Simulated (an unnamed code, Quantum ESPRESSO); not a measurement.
# Lithium (Im-3m): phonons by linear response

How does Lithium (Im-3m) vibrate, and is this structure a minimum?

Calculated with Quantum ESPRESSO 7.5; DFT PBE, scalar-relativistic, plane waves, PseudoDojo norm-conserving pseudopotentials.

Most raw output is cut from this account.

In doubt: the program doubts the meshes or the phonons of the coupling sums (step 12), which would bear on λ, Tc and transport values.

## 1. The starting structure

Symmetry: Im-3m, No. 229, cubic system. The conventional cell has a = 3.509 Å, b = 3.509 Å, c = 3.509 Å, α = 90.00°, β = 90.00°, γ = 90.00°. Li has 8 Li at 3.04 Å nearest.

Structure file:

```cif
data_structure
_symmetry_space_group_name_H-M 'P 1'
_symmetry_Int_Tables_number 1
_cell_length_a 3.0391
_cell_length_b 3.0391
_cell_length_c 3.0391
_cell_angle_alpha 109.471
_cell_angle_beta 109.471
_cell_angle_gamma 109.471
_cell_volume 21.61
loop_
_atom_site_label
_atom_site_type_symbol
_atom_site_fract_x
_atom_site_fract_y
_atom_site_fract_z
_atom_site_occupancy
Li1 Li 0.00000 0.00000 0.00000 1
```

## 2. A probe with smearing

Before anything dear is run, a loose run with smearing shows whether this is a metal and how far the cell is from rest.

The input, probe.in:

```
&control
   calculation = 'scf'
   prefix = 'x'
   outdir = './tmp'
   pseudo_dir = './pseudo'
   tprnfor = .true.
   tstress = .true.
   verbosity = 'high'
/
&system
   ibrav = 0
   nat = 1
   ntyp = 1
   ecutwfc = 66.0
   occupations = 'smearing'
   smearing = 'gaussian'
   degauss = 0.01
/
&electrons
   conv_thr = 1.0d-07
   mixing_beta = 0.7
   electron_maxstep = 100
/
ATOMIC_SPECIES
 Li      6.9400  Li.upf
CELL_PARAMETERS angstrom
    -1.754650000    1.754650000    1.754650000
     1.754650000   -1.754650000    1.754650000
     1.754650000    1.754650000   -1.754650000
ATOMIC_POSITIONS crystal
 Li     0.000000000   0.000000000   0.000000000
K_POINTS automatic
 8 8 8 0 0 0
```

On the command line:

```sh
$ OMP_NUM_THREADS=1 mpirun -n 4 pw.x -nk 4 -in probe.in > probe.out
```

Numbers from this step:

```yaml
volume_per_atom: 21.61 Å³
pressure: -1.035 GPa
gap_on_the_k_mesh: 0 eV
```

No gap opens on this mesh, so smearing is kept; the start stands at -1.0 GPa.

## 3. Relaxing the cell and atoms

Frequencies change by per cents with a per cent of volume, so the structure is first brought to rest at this level of theory.

The input, relax.in:

```
&control
   calculation = 'vc-relax'
   prefix = 'x'
   outdir = './tmp'
   pseudo_dir = './pseudo'
   tprnfor = .true.
   tstress = .true.
   forc_conv_thr = 2.0d-05
   etot_conv_thr = 1.0d-07
   nstep = 40
/
&system
   ibrav = 0
   nat = 1
   ntyp = 1
   ecutwfc = 66.0
   occupations = 'smearing'
   smearing = 'mv'
   degauss = 0.02
/
&electrons
   conv_thr = 1.0d-11
   mixing_beta = 0.7
   electron_maxstep = 100
/
&ions
/
&cell
   press_conv_thr = 0.2
/
ATOMIC_SPECIES
 Li      6.9400  Li.upf
CELL_PARAMETERS angstrom
    -1.754650000    1.754650000    1.754650000
     1.754650000   -1.754650000    1.754650000
     1.754650000    1.754650000   -1.754650000
ATOMIC_POSITIONS crystal
 Li     0.000000000   0.000000000   0.000000000
K_POINTS automatic
 14 14 14 0 0 0
```

On the command line:

```sh
$ OMP_NUM_THREADS=1 mpirun -n 4 pw.x -nk 4 -in relax.in > relax.out
```

Step by step:

| step | energy less that of the first step (eV) | largest force (eV/Å) | pressure (GPa) | volume (Å³) |
| --- | --- | --- | --- | --- |
| 1 | 0.0000 | 0.0000 | -1.06 | 21.61 |
| 2 | -0.0007 | 0.0000 | -0.99 | 21.49 |
| 3 | -0.0018 | 0.0000 | -0.87 | 21.32 |
| 4 | -0.0030 | 0.0000 | -0.69 | 21.06 |
| 5 | -0.0044 | 0.0000 | -0.41 | 20.67 |
| 6 | -0.0051 | 0.0000 | 0.01 | 20.12 |
| 7 | -0.0051 | 0.0000 | 0.00 | 20.13 |
| 8 | -0.0032 | 0.0000 | -0.18 | 20.13 |

| conventional cell, symmetrised | before | after | change |
| --- | --- | --- | --- |
| a (Å) | 3.509 | 3.427 | -2.3 % |
| b (Å) | 3.509 | 3.427 | -2.3 % |
| c (Å) | 3.509 | 3.427 | -2.3 % |
| volume (Å³/atom) | 21.61 | 20.13 | -6.9 % |

Final coordinates:

```cif
data_structure
_symmetry_space_group_name_H-M 'P 1'
_symmetry_Int_Tables_number 1
_cell_length_a 2.9681
_cell_length_b 2.9681
_cell_length_c 2.9681
_cell_angle_alpha 109.471
_cell_angle_beta 109.471
_cell_angle_gamma 109.471
_cell_volume 20.13
loop_
_atom_site_label
_atom_site_type_symbol
_atom_site_fract_x
_atom_site_fract_y
_atom_site_fract_z
_atom_site_occupancy
Li1 Li 0.00000 0.00000 0.00000 1
```

The last row of the table of steps is pw.x's closing run on a basis chosen anew for the final cell, so its energy can jump.

Read from the output:

```yaml
volume_per_atom: 20.13 Å³
pressure: -0.1840 GPa
```

The volume changes by -6.9 % from the cell with which this run began.

## 4. Relaxing the cell and atoms

A variable-cell run keeps the plane waves of its start, so its end shows a stress on a fresh basis; a second run from that cell removes it.

relax.in, as its differences from that of step 3:

```diff
@@ -33,5 +33,5 @@
 CELL_PARAMETERS angstrom
-    -1.754650000    1.754650000    1.754650000
-     1.754650000   -1.754650000    1.754650000
-     1.754650000    1.754650000   -1.754650000
+    -1.713606115    1.713606115    1.713606115
+     1.713606115   -1.713606115    1.713606115
+     1.713606115    1.713606115   -1.713606115
 ATOMIC_POSITIONS crystal
```

The steps of the relaxation:

| step | energy less that of the first step (eV) | largest force (eV/Å) | pressure (GPa) | volume (Å³) |
| --- | --- | --- | --- | --- |
| 1 | 0.0000 | 0.0000 | -0.18 | 20.13 |
| 2 | 0.0000 | 0.0000 | -0.17 | 20.11 |
| 3 | 0.0000 | 0.0000 | -0.14 | 20.08 |
| 4 | -0.0001 | 0.0000 | -0.11 | 20.04 |
| 5 | -0.0001 | 0.0000 | -0.05 | 19.97 |
| 6 | -0.0001 | 0.0000 | 0.00 | 19.92 |
| 7 | -0.0001 | 0.0000 | 0.00 | 19.92 |
| 8 | 0.0003 | 0.0000 | -0.04 | 19.92 |

```csv
"conventional cell, symmetrised",before,after,change
a (Å),3.427,3.415,-0.3 %
b (Å),3.427,3.415,-0.3 %
c (Å),3.427,3.415,-0.3 %
volume (Å³/atom),20.13,19.92,-1.0 %
```

Final coordinates:

```
Li
1.0
    -1.70766    1.70766    1.70766
     1.70766   -1.70766    1.70766
     1.70766    1.70766   -1.70766
Li
1
Direct
  0.00000 0.00000 0.00000
```

The last row of the table of steps is pw.x's closing run on a basis chosen anew for the final cell, so its energy can jump.

This step gave:

| Property | Result |
| --- | --- |
| volume per atom | 19.92 Å³ |
| pressure | -0.037 GPa |

The volume changes by -1.0 % from the cell with which this run began.

## 5. Ground state

Perturbation theory inherits every error of the wavefunctions, so the threshold is set near the limit of the arithmetic. Smearing stays on, as the first look found no gap above 0.3 eV.

The input, scf.in:

```
&control
   calculation = 'scf'
   prefix = 'x'
   outdir = './tmp'
   pseudo_dir = './pseudo'
   tprnfor = .true.
   tstress = .true.
/
&system
   ibrav = 0
   nat = 1
   ntyp = 1
   ecutwfc = 66.0
   occupations = 'smearing'
   smearing = 'mv'
   degauss = 0.02
/
&electrons
   conv_thr = 1.0d-12
   mixing_beta = 0.7
   electron_maxstep = 100
/
ATOMIC_SPECIES
 Li      6.9400  Li.upf
CELL_PARAMETERS angstrom
    -1.707657205    1.707657205    1.707657205
     1.707657205   -1.707657205    1.707657205
     1.707657205    1.707657205   -1.707657205
ATOMIC_POSITIONS crystal
 Li     0.000000000   0.000000000   0.000000000
K_POINTS automatic
 16 16 16 0 0 0
```

On the command line:

```sh
$ OMP_NUM_THREADS=1 mpirun -n 4 pw.x -nk 4 -in scf.in > scf.out
```

This step gave:

```
pressure : -0.05100 GPa
```

The cell stands at -0.051 GPa, close enough for phonons.

## 6. Levels on a dense mesh

The coupling is a sum over pairs of states at the Fermi level and needs a much denser mesh than the density does.

scf_fit.in, as its differences from scf.in of step 5:

```diff
@@ -16,5 +16,6 @@
    degauss = 0.02
+   la2F = .true.
 /
 &electrons
-   conv_thr = 1.0d-12
+   conv_thr = 1.0d-10
    mixing_beta = 0.7
@@ -31,2 +32,2 @@
 K_POINTS automatic
- 16 16 16 0 0 0
+ 32 32 32 0 0 0
```

On the command line:

```sh
$ OMP_NUM_THREADS=1 mpirun -n 4 pw.x -nk 4 -in scf_fit.in > scf_fit.out
```

This step gave:

```
pressure : -0.05400 GPa
```

## 7. Ground state

The run on the dense mesh left its levels for the electron-phonon sums; ph.x needs the ground state on the coarse mesh, so pw.x runs once more in the same folder.

scf.in is that of step 5.

On the command line:

```sh
$ OMP_NUM_THREADS=1 mpirun -n 4 pw.x -nk 4 -in scf.in > scf.out
```

Numbers from this step:

```yaml
pressure: -0.05100 GPa
```

## 8. Linear response on the mesh

Linear response treats each wavevector in the unit cell, with no supercell; the 4×4×4 mesh fixes the range of the force constants to be had. The change of the potential is kept for the electron-phonon matrix elements.

The input, ph.in:

```
phonons
&inputph
   prefix = 'x'
   outdir = './tmp'
   fildyn = 'x.dyn'
   tr2_ph = 1.0d-18
   alpha_mix(1) = 0.4
   nmix_ph = 8
   ldisp = .true.
   nq1 = 4
   nq2 = 4
   nq3 = 4
   electron_phonon = 'interpolated'
   fildvscf = 'dvscf'
   el_ph_sigma = 0.005
   el_ph_nsigma = 10
/
```

On the command line:

```sh
$ OMP_NUM_THREADS=1 mpirun -n 4 ph.x -nk 4 -in ph.in > ph.out
```

This step gave:

| Property | Result |
| --- | --- |
| largest acoustic frequency at the zone centre before the sum rule | 4.9 cm⁻¹ |
| lowest mode on the q mesh (acoustic ones at the zone centre apart) | 37.94 cm⁻¹ |

Frequencies (cm⁻¹) at each irreducible wavevector; negative means imaginary. Frequencies by wavevector:

```csv
q (fractions),star,mode 1,mode 2,mode 3
0 0 0,1,4.9,4.9,4.9
0 0 0.25,12,37.94,136.5,231.6
0 0 -0.5,6,55.96,191.8,330.1
0 0.25 0.25,24,127.6,253.3,305.3
0.25 0.25 0.25,2,268.3,268.3,268.3
0.25 0.25 -0.25,6,222.8,227.8,227.8
0.25 -0.5 -0.5,12,220.6,286.1,320.7
-0.5 -0.5 -0.5,1,336.3,336.3,336.3
```

Couplings of single modes at a Gaussian broadening of 0.02 Ry, as ph.x prints them; it sets λ to zero for modes under 20 cm⁻¹. Mode couplings:

```
  q (fractions)  mode  frequency (cm⁻¹)        λ  linewidth γ (GHz)
       0 0 0.25     1             37.94    1.941               7.82
       0 0 0.25     2             136.5   0.2925              15.26
       0 0 0.25     3             231.6   0.1325              19.91
       0 0 -0.5     1             55.96    2.014              17.66
       0 0 -0.5     2             191.8   0.3536              36.43
       0 0 -0.5     3             330.1    0.093              28.39
    0 0.25 0.25     1             127.6   0.2589              11.81
    0 0.25 0.25     2             253.3   0.0321               5.77
    0 0.25 0.25     3             305.3   0.0965              25.18
 0.25 0.25 0.25     1             268.3   0.0684               13.8
 0.25 0.25 0.25     2             268.3   0.0686              13.83
 0.25 0.25 0.25     3             268.3   0.0686              13.83
0.25 0.25 -0.25     1             222.8   0.2213              30.77
0.25 0.25 -0.25     2             227.8   0.0495                7.2
0.25 0.25 -0.25     3             227.8   0.0497               7.23
 0.25 -0.5 -0.5     1             220.6   0.0578               7.87
 0.25 -0.5 -0.5     2             286.1   0.0146               3.34
 0.25 -0.5 -0.5     3             320.7    0.074              21.32
 -0.5 -0.5 -0.5     1             336.3   0.0011               0.33
 -0.5 -0.5 -0.5     2             336.3   0.0011               0.34
 -0.5 -0.5 -0.5     3             336.3  9.00e-4               0.29
```

The acoustic modes at Γ come out as far as 4.9 cm⁻¹ from zero, where they should vanish, a small numerical error.

## 9. Fourier transform to real space

The dynamical matrices of the mesh are Fourier-transformed to force constants in real space.

The input, q2r.in:

```
&input
   fildyn = 'x.dyn'
   zasr = 'crystal'
   flfrc = 'x.fc'
   la2F = .true.
/
```

On the command line:

```sh
$ q2r.x < q2r.in > q2r.out
```

## 10. Interpolated phonon bands

From the force constants any wavevector is cheap; points of the mesh come back as solved, but for the sum rule and, in polar crystals, the LO-TO term at Γ; the rest is interpolation.

The input, matdyn.in:

```
&input
   asr = 'crystal'
   flfrc = 'x.fc'
   flfrq = 'x.freq'
   flvec = 'x.modes'
   q_in_band_form = .true.
   q_in_cryst_coord = .true.
/
8
  0.0000000   0.0000000   0.0000000  12  ! GAMMA
  0.5000000  -0.5000000   0.5000000  12  ! H
 -0.0000000  -0.0000000   0.5000000  12  ! N
  0.0000000   0.0000000   0.0000000  12  ! GAMMA
  0.2500000   0.2500000   0.2500000  12  ! P
  0.5000000  -0.5000000   0.5000000   1  ! H
  0.2500000   0.2500000   0.2500000  12  ! P
 -0.0000000  -0.0000000   0.5000000   1  ! N
```

On the command line:

```sh
$ matdyn.x -in matdyn.in > matdyn.out
```

This step gave:

- lowest frequency on the path: -8.594 cm⁻¹

Matdyn.x, sum rule crystal. The phonon branches at the labelled points (cm⁻¹):

```csv
point,branch 1,branch 2,branch 3
Γ,0,0,0
halfway,223,228,228
H,336,336,336
halfway,221,286,321
N,56,192,330
halfway,38,136,232
Γ,0,0,0
halfway,146,146,260
P,268,268,268
halfway,166,310,310
H,336,336,336
jump to P,268,268,268
halfway,166,239,322
N,56,192,330
```

Lowest modes at the softest wavevector of the mesh; phase exp(i q.(R + tau)). Modes at q = (0.250, 0.000, -0.250):

```csv
mode,frequency (cm⁻¹)
1,37.9
2,136.5
3,231.6
```

Displacements in mode 1 (37.9 cm⁻¹), the largest set to 1, in the home cell:
```
Li1 1.00 0.00 1.00
```

Displacements in mode 2 (136.5 cm⁻¹), the largest set to 1, in the home cell:
```
Li1 0.00 1.00 0.00
```

Force constants by pair (phonopy on the run's constants); pairs near half the supercell's span include their periodic images. Pair force constants, by row:

| atom | neighbour | distance (Å) | third of the trace (eV/Å²) | along the pair's line (eV/Å²) |
| --- | --- | --- | --- | --- |
| Li1 | itself | 0 | 1.387 | – |
| Li1 | Li | 2.958 | -0.1724 | -0.5142 |
| Li1 | Li | 3.415 | -0.0325 | -0.0573 |
| Li1 | Li | 4.83 | 0.0221 | 0.057 |
| Li1 | Li | 5.664 | -0.0027 | -0.0142 |
| Li1 | Li | 5.915 | -0.0159 | -0.0564 |
| Li1 | Li | 6.831 | -0.0043 | -0.0031 |

Mode patterns, pair constants, displacements and means over the zone were worked out by phonopy from the force constants of q2r.x.

The path dips to 9i cm⁻¹ between the solved wavevectors, whose modes are all real, so the dip may come from the interpolation.

## 11. Density of states

Sums over the zone need many more wavevectors than were solved, so the interpolation is sampled on a dense mesh.

The input, matdyn.in:

```
&input
   asr = 'crystal'
   flfrc = 'x.fc'
   dos = .true.
   fldos = 'x.dos'
   nk1 = 19
   nk2 = 19
   nk3 = 19
   deltaE = 1.0
   la2F = .true.
/
```

On the command line:

```sh
$ matdyn.x -in matdyn.in > matdyn.out
```

Read from the output:

| Property | Result |
| --- | --- |
| share of modes beyond 3i cm⁻¹ on the dense interpolated mesh | 2.00e-4 |

The phonon density of states has structure finer than the step of the table below, so its rows give means over 20 cm⁻¹, whole bins alone (the curve runs from -8.01 to 336 cm⁻¹). Peaks (cm⁻¹: height): 136.0: 0.012, 316.0: 0.0323.

Tetrahedra. Table of phonon density of states by wavenumber; means over each step:

```csv
wavenumber (cm⁻¹),phonon density of states (1/cm⁻¹/cell)
20,4.0e-4
40,0.00136
60,0.00326
80,0.00538
100,0.00713
120,0.00961
140,0.0103
160,0.00821
180,0.00846
200,0.0104
220,0.0105
240,0.0108
260,0.0113
280,0.0118
300,0.0165
320,0.0240
```

## 12. The same in the unnamed code

A second program on the same cell, potentials, cutoff and meshes tests the implementation of the phonon response, not its convergence. Its k mesh is centred on Γ.

This step: DFT PBE, scalar-relativistic, plane waves, PseudoDojo norm-conserving pseudopotentials (unnamed code).

The input, input.yaml:

```yaml
crystal:
  lattice:
    - [-1.707657205, 1.707657205, 1.707657205]
    - [1.707657205, -1.707657205, 1.707657205]
    - [1.707657205, 1.707657205, -1.707657205]
  atoms:
    - { symbol: Li, position: [0.0, 0.0, 0.0] }
kpoints:
  mp_grid: { grid: [16, 16, 16] }
hamiltonian:
  xc: pbe
  pseudopotentials: { kind: nc, accuracy: standard }
scf:
  occupations: { method: cold, width: 0.27211 }
output:
  eigenvalues: true
basis:
  ecutwfc: 897.976
phonons:
  method: dfpt
  qmesh: [4, 4, 4]
  temperatures: { t_max: 1000, t_step: 50 }
  qpath:
    path:
      - [[0.0, 0.0, 0.0], [0.5, -0.5, 0.5], [0.0, 0.0, 0.5], [0.0, 0.0, 0.0], [0.25, 0.25, 0.25], [0.5, -0.5, 0.5]]
      - [[0.25, 0.25, 0.25], [0.0, 0.0, 0.5]]
    npoints: 12
  electrical_resistivity: { temperatures: [77, 300], mesh: [32, 32, 32] }
```

On the command line:

```sh
$ dft run input.yaml --threads 4 --pin off --max-ram 8192MiB --backend cpu --events-out ev --progress --plain --runs-dir out
```

The job ended after 2.2 min (4 threads; peak memory 2.5 GiB).

Numbers from this step:

- sum-rule residual before enforcement: 2.55e-4 eV/Å²
- lowest frequency on the path: -8.884 cm⁻¹
- share of modes beyond 3i cm⁻¹ on the dense interpolated mesh: 9.00e-4
- lowest mode on the q mesh (acoustic ones at the zone centre apart): 37.59 cm⁻¹

## 13. Side by side: QE PseudoDojo and the unnamed code, PseudoDojo

Numbers from this step:

| Quantity | Value |
| --- | --- |
| root-mean-square difference | 0.11 cm⁻¹ |
| largest difference | 0.35 cm⁻¹ |
| root-mean-square difference on the path | 0.1 cm⁻¹ |
| largest difference on the path | 1.2 cm⁻¹ |

The 12 of 21 modes that differ most. Frequencies side by side:

```
q (reciprocal lattice)  mode  QE PseudoDojo (cm⁻¹)  unnamed, PseudoDojo (cm⁻¹)
              0 0 0.25     1                 37.94                      37.59
              0 0 0.25     2                 136.5                      136.4
              0 0 0.25     3                 231.6                      231.5
              0 0 -0.5     1                 55.96                       55.7
              0 0 -0.5     2                 191.8                      191.7
           0 0.25 0.25     1                 127.6                      127.5
           0 0.25 0.25     2                 253.3                      253.3
        0.25 0.25 0.25     1                 268.3                      268.2
        0.25 0.25 0.25     2                 268.3                      268.2
        0.25 0.25 0.25     3                 268.3                      268.2
       0.25 0.25 -0.25     1                 222.8                      222.8
        -0.5 -0.5 -0.5     1                 336.3                      336.2
```

The two runs side by side. Further quantities:

```
 quantity  QE PseudoDojo  unnamed, PseudoDojo
        λ          0.545               0.461
ω_log (K)          169.2               170.4
```

The interpolated bands of the two lie on top of each other.

At the solved wavevectors the largest difference (acoustic modes at Γ apart) is 0.1 % of the highest mode; λ differs by 18 %.

## 14. Outcome

```json
{"space group after relaxation": "Im-3m", "volume per atom": "19.9 Å³", "q mesh": "4×4×4", "lowest mode on the q mesh (acoustic ones at the zone centre apart)": "37.9 cm⁻¹", "imaginary modes on the q mesh": "none", "largest difference from the unnamed code, PseudoDojo": "0.35 cm⁻¹"}
```

Lithium (Im-3m) is dynamically stable on the 4×4×4 mesh; its spectrum reaches 336 cm⁻¹. QE PseudoDojo and the unnamed code, PseudoDojo agree to 0.35 cm⁻¹ (0.1 % of the highest mode compared) on all solved modes but the acoustic ones at Γ. These are harmonic frequencies at zero temperature: anharmonic shifts and linewidths and thermal expansion are left out. In a metal the frequencies hang on the k mesh and the smearing, most of all near Kohn anomalies. The relaxation ran at 66 Ry, under the 74 Ry recommended for these files; the stress of so short a basis can leave the cell about one per cent too small. The unnamed code warns that the cutoff lies 11 % under the one recommended for these files; agreement at one cutoff is not convergence. No coupling constant is taken from ph.x, since the sums are unsound here: the spectrum is unstable, unfinished or interpolated from too coarse a mesh.

[Host names and launcher messages were left out of these logs when they were recorded.]

[Logs are printed without paths, hosts, clocks, repeated set-up lines and the standing remarks that a program may print on its own settings, such as how far it seeks lower states.]

[Hosts, paths, dates, database ids (printed as entryN), source tags and the programs' standing remarks are cut or masked in the printed files.]
